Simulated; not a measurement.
## Charge state 0 of Ta_Al in AlN (F-43m)

How does the lattice of AlN (F-43m) respond to Ta_Al at charge 0, and which states lie at the filling edge? The model is a cell of 54 host atoms with 1 Al taken out and 1 Ta put in.

Program: an electronic-structure code. Level of theory: plane-wave PAW DFT, r2SCAN; relaxation and single points of a defect supercell. Results are calculated unless marked as measured.

### Step 1. The starting structure

The cell holds 54 atoms: 26 Al, 27 N and 1 Ta. Cell: a = 9.269 Å, b = 9.269 Å, c = 9.269 Å, α = 60.0°, β = 60.0°, γ = 60.0°. It derives from AlN (space group F-43m). Nearest the centre at fractional (0.333, 0.667, 0.667): Ta35 at 0.00 Å, N34 at 1.89 Å, N30 at 1.89 Å, N18 at 1.89 Å, N36 at 1.89 Å, Al23 at 3.09 Å, Al31 at 3.09 Å, Al5 at 3.09 Å.

Structure file:

```xyz
54
Lattice="0.0000 6.5542 6.5542 6.5542 0.0000 6.5542 6.5542 6.5542 0.0000" Properties=species:S:1:pos:R:3 pbc="T T T"
Al    0.0000    0.0000    0.0000
N     1.0924    1.0924    1.0924
Al    2.1847    2.1847    0.0000
N     3.2771    3.2771    1.0924
Al    4.3695    4.3695    0.0000
N     5.4618    5.4618    1.0924
Al    2.1847    0.0000    2.1847
N     3.2771    1.0924    3.2771
Al    4.3695    2.1847    2.1847
N     5.4618    3.2771    3.2771
Al    6.5542    4.3695    2.1847
N     7.6466    5.4618    3.2771
Al    4.3695    0.0000    4.3695
N     5.4618    1.0924    5.4618
Al    6.5542    2.1847    4.3695
N     7.6466    3.2771    5.4618
Al    8.7389    4.3695    4.3695
N     9.8313    5.4618    5.4618
Al    0.0000    2.1847    2.1847
N     1.0924    3.2771    3.2771
Al    2.1847    4.3695    2.1847
N     3.2771    5.4618    3.2771
Al    4.3695    6.5542    2.1847
N     5.4618    7.6466    3.2771
Al    2.1847    2.1847    4.3695
N     3.2771    3.2771    5.4618
Al    4.3695    4.3695    4.3695
N     5.4618    5.4618    5.4618
Al    6.5542    6.5542    4.3695
N     7.6466    7.6466    5.4618
Al    4.3695    2.1847    6.5542
N     5.4618    3.2771    7.6466
Al    6.5542    4.3695    6.5542
N     7.6466    5.4618    7.6466
Ta    8.7389    6.5542    6.5542
N     9.8313    7.6466    7.6466
Al    0.0000    4.3695    4.3695
N     1.0924    5.4618    5.4618
Al    2.1847    6.5542    4.3695
N     3.2771    7.6466    5.4618
Al    4.3695    8.7389    4.3695
N     5.4618    9.8313    5.4618
Al    2.1847    4.3695    6.5542
N     3.2771    5.4618    7.6466
Al    4.3695    6.5542    6.5542
N     5.4618    7.6466    7.6466
Al    6.5542    8.7389    6.5542
N     7.6466    9.8313    7.6466
Al    4.3695    4.3695    8.7389
N     5.4618    5.4618    9.8313
Al    6.5542    6.5542    8.7389
N     7.6466    7.6466    9.8313
Al    8.7389    8.7389    8.7389
N     9.8313    9.8313    9.8313
```

The host's dielectric constants go in as inputs: 4.64 for the electrons alone, 8.51 with the ions, computed on the host (DFPT, PBEsol, on the r2SCAN cell), and a cell off the functional's own equilibrium shifts the ionic part.

The cell's shortest repeat is 9.3 Å.

### Step 2. Relaxation, r2SCAN

Random displacements of about 0.05 Å break the site symmetry at the start, so that the relaxation can reach a distorted minimum if there is one. Forces are taken at one point at (¼, ¼, ¼).

The input, q0.relax/input.yaml:

```yaml
crystal:
  lattice:
    - [0.0, 2.18472995, 2.18472995]
    - [2.18472995, 0.0, 2.18472995]
    - [2.18472995, 2.18472995, 0.0]
  atoms:
    - { symbol: Al, position: [0.0, 0.0, 0.0] }
    - { symbol: "N", position: [0.25, 0.25, 0.25] }
  supercell: [3, 3, 3]
  defects: [{ substitution: { at: 34, symbol: Ta } }]
basis:
  ecutwfc: 500
  xc_grid: 2
hamiltonian:
  xc: r2scan
  pseudopotentials: { kind: paw, paw: { folder: soft_1 } }
kpoints:
  mp_grid: { grid: [1, 1, 1], shift: [0.25, 0.25, 0.25] }
scf:
  occupations: { method: fixed }
  max_iter: 60
output:
  forces: true
  charged_corrections: { epsilon: 4.64, static_epsilon: 8.51 }
relax:
  f_tol: 0.02
  max_steps: 80
  random_displacement: { amplitude: 0.05, seed: 9312 }
checkpoint:
  write: "../q0.relax.run"
  compress: false
  write_wavefunctions: true
  write_every: 100000
```

Launch:

```console
dft run input.yaml --threads 4 --pin off --max-ram 7536MiB --backend cpu --events-out ev --progress --plain --runs-dir out
```

Numbers of over 12 decimals in the logs are rounded to 6 here.

What it wrote:

```text
[... repeated set-up lines and file paths are left out, and long positions are rounded to six places ...]
Engine: dft, aarch64-unknown-linux-gnu
Pseudopotentials: kind: paw
Pseudopotential: Al, paw, valence charge 3, recommended cutoff 500 eV (meta_gga), soft_1/Al.paw
Pseudopotential: N, paw, valence charge 5, recommended cutoff 500 eV (meta_gga), soft_1/N.paw
Pseudopotential: Ta, paw, valence charge 13, recommended cutoff 500 eV (meta_gga), soft_1/Ta.paw
Functional definition: r2SCAN
  parameter k0 = 0.174
  parameter k1 = 0.065
  parameter a1 = 4.9479
  exchange = r2scan_x(k0 = k0, k1 = k1, a1 = a1)
  correlation = r2scan_c
Crystal: 54 atoms, lattice volume = 563.102 Å³
Basis set: ecut = 500 eV, 14331 PW (Γ), exchange–correlation on 144×144×144 points (8 copies of the dense FFT grid, shifted against one another)
Bands: 167, of which v1, the nominal top of the filled ones, is band 113 counted from 1 (112 counted from 0)
Symmetry: 1 space group operations
k-points: 1
Non-local potential: Al, projectors of the file, l = 0: 2, l = 1: 2, l = 2: 1
Non-local potential: N, projectors of the file, l = 0: 2, l = 1: 2, l = 2: 1
Non-local potential: Ta, projectors of the file, l = 0: 3, l = 1: 2, l = 2: 2, l = 3: 1
PAW form: soft (Blöchl's): semilocal exchange-correlation on the pseudo side does not see the compensation charge
PAW frozen core: Al, regenerated for the run's functional (the file was generated under x = pbe(κ = 0.804, μ = 0.219515), c = pbe(β = 0.066725))
PAW frozen core: N, regenerated for the run's functional (the file was generated under x = pbe(κ = 0.804, μ = 0.219515), c = pbe(β = 0.066725))
PAW frozen core: Ta, regenerated for the run's functional (the file was generated under x = pbe(κ = 0.804, μ = 0.219515), c = pbe(β = 0.066725))
PAW one-centre angular grid: Al, 302 points (default); XC on 160 Gauss nodes
PAW one-centre angular grid: N, 302 points (default); XC on 160 Gauss nodes
PAW one-centre angular grid: Ta, 590 points (default); XC on 160 Gauss nodes
Initial density: superposition of atomic densities (chi_scale 0.1, normalization cell, long waves kept (reshape's long-wave potential 0.20 eV rms))
Initial wavefunctions: pseudopotential atomic-orbital guess
Functional: x = r2scan, c = r2scan; τ floored in thin density (d = 2e-4 eV/Å³)
SCF iter   1: F=—  HF=-34492.055153 eV  |F-HF|=—  |Δ(HF+E_count)|=         —  Δρ=1.35e-1  dr2=1.34e2  dr2_τ=1.51e1  ethr=3.10e-3  ⟨swp⟩=5.0  Hψ=572  notcnv=0  defer=50
preconditioner: auto → Resta (q_TF=auto, 2.343 Å⁻¹)  ε∞=3.4  [insulator: Δε(μ)=0.025 eV  Ē_g=14.917 eV  n_scr=112 (ndim 8)  ℏωp=23.1 eV  f_vac=0.000  ε∞_Penn≈3.4]
SCF iter   2: F=—  HF=-34460.013838 eV  |F-HF|=—  |Δ(HF+E_count)|=    3.20e1  Δρ=4.73e-2  dr2=9.16e0  dr2_τ=2.90e0  ethr=3.10e-3  ⟨swp⟩=4.0  Hψ=306  notcnv=0  defer=49
SCF iter   3: F=—  HF=-34462.379000 eV  |F-HF|=—  |Δ(HF+E_count)|=    2.37e0  Δρ=2.51e-2  dr2=2.35e0  dr2_τ=2.15e-1  ethr=3.10e-3  ⟨swp⟩=2.0  Hψ=169  notcnv=0  defer=50
SCF iter   4: F=—  HF=-34462.866844 eV  |F-HF|=—  |Δ(HF+E_count)|=   4.88e-1  Δρ=1.04e-2  dr2=1.45e0  dr2_τ=2.13e-1  ethr=1.04e-3  ⟨swp⟩=2.0  Hψ=291  notcnv=0  defer=51
SCF iter   5: F=—  HF=-34462.632948 eV  |F-HF|=—  |Δ(HF+E_count)|=   2.34e-1  Δρ=1.86e-3  dr2=1.70e-2  dr2_τ=1.76e-3  ethr=6.39e-4  ⟨swp⟩=3.0  Hψ=208  notcnv=0  defer=52
SCF iter   6: F=—  HF=-34462.636833 eV  |F-HF|=—  |Δ(HF+E_count)|=   3.89e-3  Δρ=1.02e-3  dr2=8.23e-3  dr2_τ=7.76e-4  ethr=7.51e-6  ⟨swp⟩=3.0  Hψ=292  notcnv=0  defer=52
SCF iter   7: F=—  HF=-34462.636546 eV  |F-HF|=—  |Δ(HF+E_count)|=   2.87e-4  Δρ=4.51e-4  dr2=1.88e-3  dr2_τ=1.03e-4  ethr=3.64e-6  ⟨swp⟩=2.0  Hψ=166  notcnv=0  defer=52
SCF iter   8: F=—  HF=-34462.636526 eV  |F-HF|=—  |Δ(HF+E_count)|=   2.01e-5  Δρ=1.56e-4  dr2=1.83e-4  dr2_τ=7.17e-6  ethr=8.31e-7  ⟨swp⟩=2.0  Hψ=234  notcnv=0  defer=52
SCF iter   9: F=—  HF=-34462.636538 eV  |F-HF|=—  |Δ(HF+E_count)|=   1.18e-5  Δρ=5.09e-5  dr2=1.62e-5  dr2_τ=1.96e-6  ethr=8.08e-8  ⟨swp⟩=2.0  Hψ=233  notcnv=0  defer=52
SCF iter  10: F=-34462.636537 eV  HF=-34462.636538 eV  |F-HF|=1.31e-6  |Δ(HF+E_count)|=   6.95e-7  Δρ=2.56e-5  dr2=4.87e-6  dr2_τ=3.13e-7  ethr=4.42e-9  ⟨swp⟩=4.0  Hψ=441  notcnv=0
SCF 1 converged in 10 iterations: F = -34462.636537 eV  dr2 = 4.87e-6
  greatest PAW one-centre occupation: 1.000 electrons in one spin orbital (limit 2), on the Ta atom at site 34 (counted from 0), in its partial waves of l = 0
relax step   1: F+E_penalty+E_count = -34462.63653707 eV  Δ(F+E_penalty+E_count) = +0.000e0 eV  max|allowed force component| = 3.361e0 eV/Å  Δτ_max = 0.0000 Å  (10 SCF iters, dr2 threshold 1.00e-5 eV, accepted)
[... the SCF cycles and remarks between the steps are left out from here to the last step ...]
relax step   2: F+E_penalty+E_count = -34464.75167230 eV  Δ(F+E_penalty+E_count) = -2.115e0 eV  max|allowed force component| = 3.072e0 eV/Å  Δτ_max = 0.1416 Å  (7 SCF iters, dr2 threshold 1.00e-4 eV, accepted)
relax step   3: F+E_penalty+E_count = -34465.55460878 eV  Δ(F+E_penalty+E_count) = -8.029e-1 eV  max|allowed force component| = 8.680e-1 eV/Å  Δτ_max = 0.2000 Å  (6 SCF iters, dr2 threshold 1.00e-4 eV, accepted)
relax step   4: F+E_penalty+E_count = -34465.76679084 eV  Δ(F+E_penalty+E_count) = -2.122e-1 eV  max|allowed force component| = 2.927e-1 eV/Å  Δτ_max = 0.0409 Å  (5 SCF iters, dr2 threshold 6.02e-5 eV, accepted)
relax step   5: F+E_penalty+E_count = -34465.78578048 eV  Δ(F+E_penalty+E_count) = -1.899e-2 eV  max|allowed force component| = 1.029e-1 eV/Å  Δτ_max = 0.0141 Å  (5 SCF iters, dr2 threshold 6.84e-6 eV, accepted)
relax step   6: F+E_penalty+E_count = -34465.78731364 eV  Δ(F+E_penalty+E_count) = -1.533e-3 eV  max|allowed force component| = 2.868e-2 eV/Å  Δτ_max = 0.0046 Å  (5 SCF iters, dr2 threshold 1.21e-6 eV, accepted)
SCF iter   1: F=—  HF=-34465.787688 eV  |F-HF|=—  |Δ(HF+E_count)|=         —  Δρ=2.05e-4  dr2=2.71e-4  dr2_τ=7.82e-4  ethr=7.08e-7  ⟨swp⟩=4.0  Hψ=331  notcnv=0  defer=52
SCF iter   2: F=—  HF=-34465.787779 eV  |F-HF|=—  |Δ(HF+E_count)|=   9.13e-5  Δρ=9.85e-5  dr2=3.92e-5  dr2_τ=3.33e-6  ethr=1.20e-7  ⟨swp⟩=2.0  Hψ=286  notcnv=0  defer=46
SCF iter   3: F=—  HF=-34465.787515 eV  |F-HF|=—  |Δ(HF+E_count)|=   2.64e-4  Δρ=3.83e-5  dr2=7.89e-6  dr2_τ=9.56e-7  ethr=1.74e-8  ⟨swp⟩=2.0  Hψ=202  notcnv=0  defer=46
SCF iter   4: F=—  HF=-34465.787515 eV  |F-HF|=—  |Δ(HF+E_count)|=   7.60e-8  Δρ=9.22e-6  dr2=4.22e-7  dr2_τ=8.59e-8  ethr=3.49e-9  ⟨swp⟩=2.0  Hψ=231  notcnv=0  defer=46
SCF iter   5: F=-34465.787515 eV  HF=-34465.787515 eV  |F-HF|=2.75e-9  |Δ(HF+E_count)|=   9.20e-8  Δρ=3.59e-6  dr2=5.89e-8  dr2_τ=8.95e-9  ethr=4.42e-11  ⟨swp⟩=4.0  Hψ=504  notcnv=0
SCF 7 converged in 5 iterations: F = -34465.787515 eV  dr2 = 5.89e-8
relax step   7: F+E_penalty+E_count = -34465.78751550 eV  Δ(F+E_penalty+E_count) = -2.019e-4 eV  max|allowed force component| = 1.022e-2 eV/Å  Δτ_max = 0.0022 Å  (5 SCF iters, accepted)
NSCF: frozen V_eff on 1 k-points
the band table was solved once a step of the walk had ended and its energy, with any forces and stress, was formed, with the checks that follow a solve (976 applications of the Hamiltonian). They found nothing against the state; [...]
iter 1 solved again at ethr=2.60e-11 eV; its pass at ethr=3.10e-3 eV (dr2=5.88e-8 eV) is discarded
SCF iter   1: F=—  HF=-34465.787515 eV  |F-HF|=—  |Δ(HF+E_count)|=         —  Δρ=3.59e-6  dr2=5.88e-8  dr2_τ=8.95e-9  ethr=2.60e-11  ⟨swp⟩=1.0  Hψ=467  notcnv=0
SCF iter   2: F=-34465.787516 eV  HF=-34465.787516 eV  |F-HF|=8.71e-9  |Δ(HF+E_count)|=   9.87e-9  Δρ=1.87e-6  dr2=1.47e-8  dr2_τ=1.94e-9  ethr=2.60e-11  ⟨swp⟩=4.0  Hψ=398  notcnv=0
SCF 8 converged in 2 iterations: F = -34465.787516 eV  dr2 = 1.47e-8
NSCF: frozen V_eff on 1 k-points
the band table was solved once a step of the walk had ended and its energy, with any forces and stress, was formed, with the checks that follow a solve (650 applications of the Hamiltonian). They found nothing against the state; [...]
SCF converged after 2 iterations
Free energy (F): -34465.787516 eV
Harris-Foulkes:  -34465.787516 eV  (|F-HF|=8.71e-9)
Internal energy: -34465.787516 eV  (E = F + TS)
E sigma→0 (E₀):  -34465.787516 eV
Fermi energy:    10.443637 eV
--- Per-component energies (eV) ---
  E_band       = 136.763095
  E_kinetic    = 4645.419539
  E_local      = -6862.173595  (includes V_loc(G=0)·N_el)
  E_nonlocal   = 1158.904430
  E_hartree    = 2596.172998
  E_xc         = -2871.128304
  E_vxc        = -3411.803279  (∫ρ·V_xc dr)
  E_paw        = -24194.235396  (= ΣΔE_a)
  E_vpaw       = -767.213661  (= ΣTr[D̂ρ^β])
  E_aug_tail   = -0.000077  (compensation charges beyond the density's cutoff)
  E_vtau       = 181.283213  (kinetic-family band-sum trace: ∫τ·v_τ [+ j·A + Jᵃ·Aᵃ] dr)
  E_ewald      = -8935.629512
  E_core_change = -3.117598  (= ΣΔE_core)
  E_smearing   = -0.000000  (= −TS)
  E_closure    = 0.000000  (closes the sum)
  Σ components = -34465.787516   (vs F -34465.787516, Δ=0.00e0)
--- Forces (eV/Å), atoms counted from 1 ---
  atom   1  Al     0.00082652     0.00259541    -0.00131205
  atom   2  N     -0.00110634    -0.00250764    -0.00087716
  [... 2 atoms left out ...]
  atom   5  Al     0.00939149    -0.01026994    -0.00581672
  [... 7 atoms left out ...]
  atom  13  Al     0.00131755    -0.00007169    -0.00059578
  [... 4 atoms left out ...]
  atom  18  N      0.00093415    -0.00127751    -0.00321920
  [... 4 atoms left out ...]
  atom  23  Al     0.00141876     0.00728355     0.00490770
  [... 6 atoms left out ...]
  atom  30  N     -0.00242351     0.00307583    -0.00332050
  atom  31  Al     0.00089481     0.00129604     0.00142979
  [... 2 atoms left out ...]
  atom  34  N      0.00220475    -0.00562139     0.00214709
  atom  35  Ta    -0.00522007     0.00634968     0.00064869
  atom  36  N      0.00596631    -0.00454626     0.00283854
  [... 16 atoms left out ...]
  atom  53  Al    -0.00665746    -0.00752708    -0.00368732
  [... 1 atom left out ...]
  max |Σ_I F_I| component: 3.60e-3 eV/Å
--- Band table (eV) ---
  k-point 0: bands = ["-60.2750", "-26.6844", "-26.3524", "-25.9857", [... 159 left out ...] "18.4937", "18.4963", "18.6147", "18.6269"]
--- Relaxed structure (7 steps of the walk, 7 accepted, 0 SCFs on fresh bases) ---
  F+E_penalty+E_count = -34465.78751550 eV   max|allowed force component| = 1.022e-2 eV/Å
  atoms:
    - { symbol: Al, position: [-0.001345, -0.001085, 0.001552] }
    - { symbol: N, position: [0.083874, 0.080709, 0.084731] }
    [... 2 atoms left out ...]
    - { symbol: Al, position: [0.009233, -0.009862, 0.667309] }
    [... 7 atoms left out ...]
    - { symbol: Al, position: [6.594614854377179e-5, 0.659878, 0.003645] }
    [... 4 atoms left out ...]
    - { symbol: N, position: [0.079222, 0.736066, 0.759886] }
    [... 4 atoms left out ...]
    - { symbol: Al, position: [0.328545, 0.009185, 0.665032] }
    [... 6 atoms left out ...]
    - { symbol: N, position: [0.404110, 0.411225, 0.759860] }
    - { symbol: Al, position: [0.333376, 0.665295, 0.005484] }
    [... 2 atoms left out ...]
    - { symbol: N, position: [0.428297, 0.759902, 0.390552] }
    - { symbol: Ta, position: [0.356475, 0.688672, 0.642615] }
    - { symbol: N, position: [0.427307, 0.758880, 0.754461] }
    [... 16 atoms left out ...]
    - { symbol: Al, position: [0.677440, 0.660733, 0.665108] }
    [... 1 atom left out ...]
```

Wall time 64 s (4 threads of Arm Neoverse V1, shared host); peak memory 1.2 GiB.

Relaxation path:

```
step  energy less that of the first step (eV)  largest force component (eV/Å)
   1                                   0.0000                          3.3610
   2                                  -2.1151                          3.0722
   3                                  -2.9181                          0.8680
   4                                  -3.1303                          0.2927
   5                                  -3.1492                          0.1029
   6                                  -3.1508                          0.0287
   7                                  -3.1510                          0.0102
```

The atoms that moved most (Å, from the sites as typed, ahead of the random displacement, the mean shift of all atoms taken out):

```
atom      dx      dy      dz  length
Ta35  -0.010  -0.011   0.296   0.297
 N34  -0.102  -0.100   0.142   0.202
 N36   0.091   0.094   0.129   0.183
 N18  -0.023   0.033  -0.118   0.124
 N30   0.033  -0.023  -0.117   0.124
Al51  -0.060   0.047   0.034   0.083
 Al5  -0.057   0.060  -0.004   0.082
Al21   0.049  -0.058   0.031   0.082
```

The largest force component ends at 0.0102 eV/Å, within the tolerance of 0.02 eV/Å. The energy fell by 3.15 eV, counted from the randomly displaced start.

Neighbours of Ta35 at the end:

```
atom  distance (Å)
 N34         1.918
 N36         1.927
 N18         2.129
 N30         2.130
Al21         2.944
Al51         2.949
Al23         2.955
Al53         2.959
```

(Part 1 of 2 ends here.)

[Logs are printed without paths, hosts, clocks, repeated set-up lines and the standing remarks that a program may print on its own settings, such as how far it seeks lower states.]

[Hosts, paths, dates, database ids (printed as entryN), source tags and the programs' standing remarks are cut or masked in the printed files.]

[A defect's name tells the site on which it was built; relaxed atoms can leave that site.]

[For some hosts the program warned that the k-mesh of the response run may be too coarse for force constants and the static dielectric constant; such warnings are not shown here.]
